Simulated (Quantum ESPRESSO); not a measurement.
# Collinear magnetic orders of PrSF with Quantum ESPRESSO, part 2 of 2

Aim: find out which collinear order of PrSF costs least.

Quantum ESPRESSO 7.5; PBE; plane waves with SSSP 1.3 efficiency PBE potentials, no spin-orbit coupling.

So far, absolute magnetization (μB): step 2 (run 1, typed as ferro ++) 4.27.

### 3. Run 2, typed as antiferro +−

pw.py

```python
from ase import Atoms
from ase.calculators.espresso import Espresso, EspressoProfile

atoms = Atoms(['Pr', 'Pr', 'S', 'S', 'F', 'F'],
    cell=[[3.9627, 0.0, 0.0],
         [0.0, 3.9627, 0.0],
         [0.0, 0.0, 6.9273]],
    scaled_positions=[[0.5, 0.0, 0.23031],
         [0.0, 0.5, 0.76969],
         [0.5, 0.0, 0.6496],
         [0.0, 0.5, 0.3504],
         [0.0, 0.0, 0.0],
         [0.5, 0.5, 0.0]],
    pbc=True,
    magmoms=[2.0, -2.0, 0.0, 0.0, 0.0, 0.0])
input_data = {
    'control': {'calculation': 'scf', 'prefix': 'pwscf', 'outdir': './tmp', 'disk_io': 'nowf'},
    'system': {'ecutwfc': 50.0, 'ecutrho': 400.0, 'nbnd': 36, 'occupations': 'smearing', 'smearing': 'fd', 'degauss': 0.00734986, 'nspin': 2},
    'electrons': {'conv_thr': 1.2e-08, 'electron_maxstep': 150, 'mixing_beta': 0.3},
}
atoms.calc = Espresso(
    profile=EspressoProfile(command='mpirun -n 2 pw.x -nk 2', pseudo_dir='pseudo'),
    pseudopotentials={'F': 'f_pbe_v1.4.uspp.F.UPF', 'Pr': 'Pr.paw.z_13.atompaw.wentzcovitch.v1.2.upf', 'S': 's_pbe_v1.4.uspp.F.UPF'},
    input_data=input_data,
    kpts=(6, 6, 6),
    koffset=(0, 0, 0))
atoms.get_potential_energy()
energy = atoms.calc.results['free_energy']
print(f'free energy: {energy:.6f} eV')
print('site moments (muB):', atoms.get_magnetic_moments().round(3))
```

The run is started by

```bash
OMP_NUM_THREADS=1 python3 pw.py > pw.log
```

The log of the run:

```text
[banner, memory and clock lines left out]
free energy: -15825.015571 eV
site moments (muB): [ 1.951 -1.951  0.028 -0.028  0.     0.   ]

--- espresso.pwo ---
Program PWSCF v.7.5 starts

Warning: card &CELL ignored
Warning: card &FCP ignored
Warning: card &RISM ignored

     file Pr.paw.z_13.atompaw.wentzcovitch.v1.2.upf: wavefunction(s)  6S 0P 5D 0D 0F renormalized
     file Pr.paw.z_13.atompaw.wentzcovitch.v1.2.upf: wavefunction(s)  6S 0P 5D 0D 0F renormalized
     Message from routine setup:
     using ibrav=0 with symmetry is DISCOURAGED, use correct ibrav instead

     bravais-lattice index     =            0
     lattice parameter (alat)  =       7.4884  a.u.
     unit-cell volume          =     734.0793 (a.u.)^3
     number of atoms/cell      =            6
     number of atomic types    =            4
     number of electrons       =        52.00
     number of Kohn-Sham states=           36
     kinetic-energy cutoff     =      50.0000  Ry
     charge density cutoff     =     400.0000  Ry
     scf convergence threshold =      1.2E-08
     mixing beta               =       0.3000
     number of iterations used =            8  plain     mixing
     Exchange-correlation=  SLA  PW   PBX  PBC
                           (   1   4   3   4   0   0   0)

     celldm(1)=   7.488418  celldm(2)=   0.000000  celldm(3)=   0.000000
     celldm(4)=   0.000000  celldm(5)=   0.000000  celldm(6)=   0.000000

     crystal axes: (cart. coord. in units of alat)
               a(1) = (   1.000000   0.000000   0.000000 )
               a(2) = (   0.000000   1.000000   0.000000 )
               a(3) = (   0.000000   0.000000   1.748126 )

     reciprocal axes: (cart. coord. in units 2 pi/alat)
               b(1) = (  1.000000  0.000000  0.000000 )
               b(2) = (  0.000000  1.000000  0.000000 )
               b(3) = (  0.000000  0.000000  0.572041 )

     PseudoPot. # 1 for Pr read from file:
     Pr.paw.z_13.atompaw.wentzcovitch.v1.2.upf
     Pseudo is Projector augmented-wave + core cor, Zval = 13.0

     PseudoPot. # 2 for Pr read from file:
     Pr.paw.z_13.atompaw.wentzcovitch.v1.2.upf
     Pseudo is Projector augmented-wave + core cor, Zval = 13.0

     PseudoPot. # 3 for S  read from file:
     s_pbe_v1.4.uspp.F.UPF
     Pseudo is Ultrasoft + core correction, Zval =  6.0

     PseudoPot. # 4 for F  read from file:
     f_pbe_v1.4.uspp.F.UPF
     Pseudo is Ultrasoft, Zval =  7.0

     atomic species   valence    mass     pseudopotential
     Pr               13.00   140.90766     Pr( 1.00)
     Pr1              13.00   140.90766     Pr( 1.00)
     S                 6.00    32.06000     S ( 1.00)
     F                 7.00    18.99840     F ( 1.00)

     Starting magnetic structure
     atomic species   magnetization
     Pr              0.154
     Pr1            -0.154
     S               0.000
     F               0.000

      8 Sym. Ops. (no inversion) found ( 4 have fractional translation)

   Cartesian axes

     site n.     atom                  positions (alat units)
         1        Pr     tau(   1) = (   0.5000000   0.0000000   0.4026110  )
         2        Pr1    tau(   2) = (   0.0000000   0.5000000   1.3455153  )
         3        S      tau(   3) = (   0.5000000   0.0000000   1.1355828  )
         4        S      tau(   4) = (   0.0000000   0.5000000   0.6125434  )
         5        F      tau(   5) = (   0.0000000   0.0000000   0.0000000  )
         6        F      tau(   6) = (   0.5000000   0.5000000   0.0000000  )

     number of k points=    40  Fermi-Dirac smearing, width (Ry)=  0.0073
                       cart. coord. in units 2pi/alat
        k(    1) = (   0.0000000   0.0000000   0.0000000), wk =   0.0046296
        k(    2) = (   0.0000000   0.0000000   0.0953402), wk =   0.0092593
        k(    3) = (   0.0000000   0.0000000   0.1906804), wk =   0.0092593
        k(    4) = (   0.0000000   0.0000000  -0.2860205), wk =   0.0046296
        k(    5) = (   0.0000000   0.1666667   0.0000000), wk =   0.0185185
        [... 35 further k-points ...]

     Dense  grid:    99127 G-vectors     FFT dimensions: (  48,  48,  90)

     Smooth grid:    35047 G-vectors     FFT dimensions: (  36,  36,  60)

     Generating pointlists ...
     new r_m :   0.2648 (alat units)  1.9830 (a.u.) for type    1
     new r_m :   0.2648 (alat units)  1.9830 (a.u.) for type    2
     new r_m :   0.3024 (alat units)  2.2641 (a.u.) for type    3
     new r_m :   0.2648 (alat units)  1.9830 (a.u.) for type    4

     Initial potential from superposition of free atoms

     starting charge      51.9851, renormalised to      52.0000
     Starting wfcs are   80 randomized atomic wfcs
     Checking if some PAW data can be deallocated...

     Self-consistent Calculation

     iteration #  1     ecut=    50.00 Ry     beta= 0.30
     Davidson diagonalization with overlap
     ethr =  1.00E-02,  avg # of iterations =  1.1

     total energy              =   -1162.75776229 Ry
     estimated scf accuracy    <       0.85737242 Ry

     total magnetization       =     1.01 Bohr mag/cell
     absolute magnetization    =     4.13 Bohr mag/cell

     iteration #  2     ecut=    50.00 Ry     beta= 0.30
     Davidson diagonalization with overlap
     ethr =  1.65E-03,  avg # of iterations =  5.1

     total energy              =   -1161.44257145 Ry
     estimated scf accuracy    <      52.73076095 Ry

     total magnetization       =    -3.36 Bohr mag/cell
     absolute magnetization    =     3.78 Bohr mag/cell

     [... further iterations left out ...]

     iteration # 33     ecut=    50.00 Ry     beta= 0.30
     Davidson diagonalization with overlap
     ethr =  6.10E-11,  avg # of iterations =  1.8

     total energy              =   -1163.11729308 Ry
     estimated scf accuracy    <       0.00000001 Ry

     total magnetization       =     0.00 Bohr mag/cell
     absolute magnetization    =     4.22 Bohr mag/cell

     iteration # 34     ecut=    50.00 Ry     beta= 0.30
     Davidson diagonalization with overlap
     ethr =  2.64E-11,  avg # of iterations =  2.4

     Magnetic moment per site  (integrated on atomic sphere of radius R)
     atom   1 (R=0.265)  charge=  9.0453  magn=  1.9511
     atom   2 (R=0.265)  charge=  9.0454  magn= -1.9512
     atom   3 (R=0.302)  charge=  5.3938  magn=  0.0285
     atom   4 (R=0.302)  charge=  5.3938  magn= -0.0285
     atom   5 (R=0.265)  charge=  7.3016  magn=  0.0000
     atom   6 (R=0.265)  charge=  7.3016  magn=  0.0000

     End of self-consistent calculation

     [... lines left out ...]
     the Fermi energy is    10.7530 ev

!    total energy              =   -1163.11729308 Ry
     estimated scf accuracy    <          7.3E-09 Ry
     smearing contrib. (-TS)   =      -0.02574548 Ry
     internal energy E=F+TS    =   -1163.09154759 Ry

     The total energy is F=E-TS. E is the sum of the following terms:
     one-electron contribution =     -73.95574596 Ry
     hartree contribution      =      75.66583794 Ry
     xc contribution           =     -60.17147732 Ry
     ewald contribution        =    -265.59176172 Ry
     one-center paw contrib.   =    -839.03840054 Ry

     total magnetization       =    -0.00 Bohr mag/cell
     absolute magnetization    =     4.22 Bohr mag/cell

     convergence has been achieved in  34 iterations
```

Wall time 8.8 min (2 MPI ranks of Intel Xeon Platinum 8375C at 2.90GHz (Ice Lake), shared host); peak memory 1.4 GiB.

Spin moment in the atom's sphere by atom:

```csv
atom,spin moment in the atom's sphere (μB)
Pr1,1.95
Pr2,-1.95
S3,0.03
S4,-0.03
F5,0.00
F6,0.00
```

This step gave:

```
smearing term TS       : 0.3503 eV
magnetization          : 0 μB
absolute magnetization : 4.217 μB
final state            : antiferromagnetic
```

### 4. Start 3: no spin polarisation

Changes to pw.py since step 3:

```diff
@@ -13,7 +13,6 @@
          [0.5, 0.5, 0.0]],
-    pbc=True,
-    magmoms=[2.0, -2.0, 0.0, 0.0, 0.0, 0.0])
+    pbc=True)
 input_data = {
     'control': {'calculation': 'scf', 'prefix': 'pwscf', 'outdir': './tmp', 'disk_io': 'nowf'},
-    'system': {'ecutwfc': 50.0, 'ecutrho': 400.0, 'nbnd': 36, 'occupations': 'smearing', 'smearing': 'fd', 'degauss': 0.00734986, 'nspin': 2},
+    'system': {'ecutwfc': 50.0, 'ecutrho': 400.0, 'nbnd': 36, 'occupations': 'smearing', 'smearing': 'fd', 'degauss': 0.00734986},
     'electrons': {'conv_thr': 1.2e-08, 'electron_maxstep': 150, 'mixing_beta': 0.3},
@@ -29,2 +28 @@
 print(f'free energy: {energy:.6f} eV')
-print('site moments (muB):', atoms.get_magnetic_moments().round(3))
```

The run is started by

```bash
OMP_NUM_THREADS=1 python3 pw.py > pw.log
```

The log of the run:

```text
     [... lines left out ...]
free energy: -15823.637355 eV
--- espresso.pwo ---
Program PWSCF v.7.5 starts
     [... lines left out ...]
     number of atoms/cell      =            6
     [... lines left out ...]
     number of electrons       =        52.00
     number of Kohn-Sham states=           36
     kinetic-energy cutoff     =      50.0000  Ry
     charge density cutoff     =     400.0000  Ry
     scf convergence threshold =      1.2E-08
     [... lines left out ...]
     16 Sym. Ops., with inversion, found ( 8 have fractional translation)
     [... lines left out ...]
     number of k points=    40  Fermi-Dirac smearing, width (Ry)=  0.0073
     [... lines left out ...]
     iteration # 17     ecut=    50.00 Ry     beta= 0.30
     [... lines left out ...]
     the Fermi energy is    11.2202 ev
!    total energy              =   -1163.01599602 Ry
     estimated scf accuracy    <          6.5E-09 Ry
     smearing contrib. (-TS)   =      -0.06960949 Ry
     [... lines left out ...]
     convergence has been achieved in  17 iterations
```

It took 2.4 min on 2 MPI ranks; peak memory 1.3 GiB.

This step gave:

```yaml
smearing_term_ts: 0.9471 eV
final_state: non-magnetic (no spin polarisation)
```

### 5. The states side by side

An order is kept where moments of 0.15 μB or more survive with the typed signs; meshes match where a doubled cell samples the same k points as the first cell.

Orders:

```csv
start,final state,typed order kept,energy over the lowest (meV a seeded atom),largest site moment (μB),net moment (μB a cell of the first run),mesh matched,CPU time (s)
ferro ++,ferromagnetic,yes,0,1.951,4,yes,531.2
antiferro +-,antiferromagnetic,yes,3.177,1.951,0,yes,1056
no spin polarisation,non-magnetic,-,692.3,0,0,yes,285.4
```

### 6. Results

```yaml
lowest_state_found: ferromagnetic (from ferro ++)
largest_site_moment: 1.95 μB
next_state_with_moments: antiferromagnetic, 3.18 meV a seeded atom higher
state_without_moments: 692 meV a seeded atom higher
```

Forming the moments gains more than four times the spread of the orders, as local moments do. This is the lowest of 3 collinear or spinless starts, no proof of the ground state. Open 4f shells have many stationary orbital fillings, so the state need not be the lowest, and spin-only moments miss the orbital part. Without a U the 4f states are treated as itinerant, which they seldom are. Energies are free energies at an electronic temperature of 1160 K, which lowers moments and differences where the moments are itinerant.

[Logs and program files are shortened in this print: banners, set-up blocks, solver, clock and traceback lines can be left out without a mark of their own.]

[Logs are printed without paths, hosts, clocks, repeated set-up lines and the standing remarks that a program may print on its own settings, such as how far it seeks lower states.]

[Hosts, paths, dates, database ids (printed as entryN), source tags and the programs' standing remarks are cut or masked in the printed files.]

[Where a cell is said to come from a database of computed structures, the database is the Materials Project.]
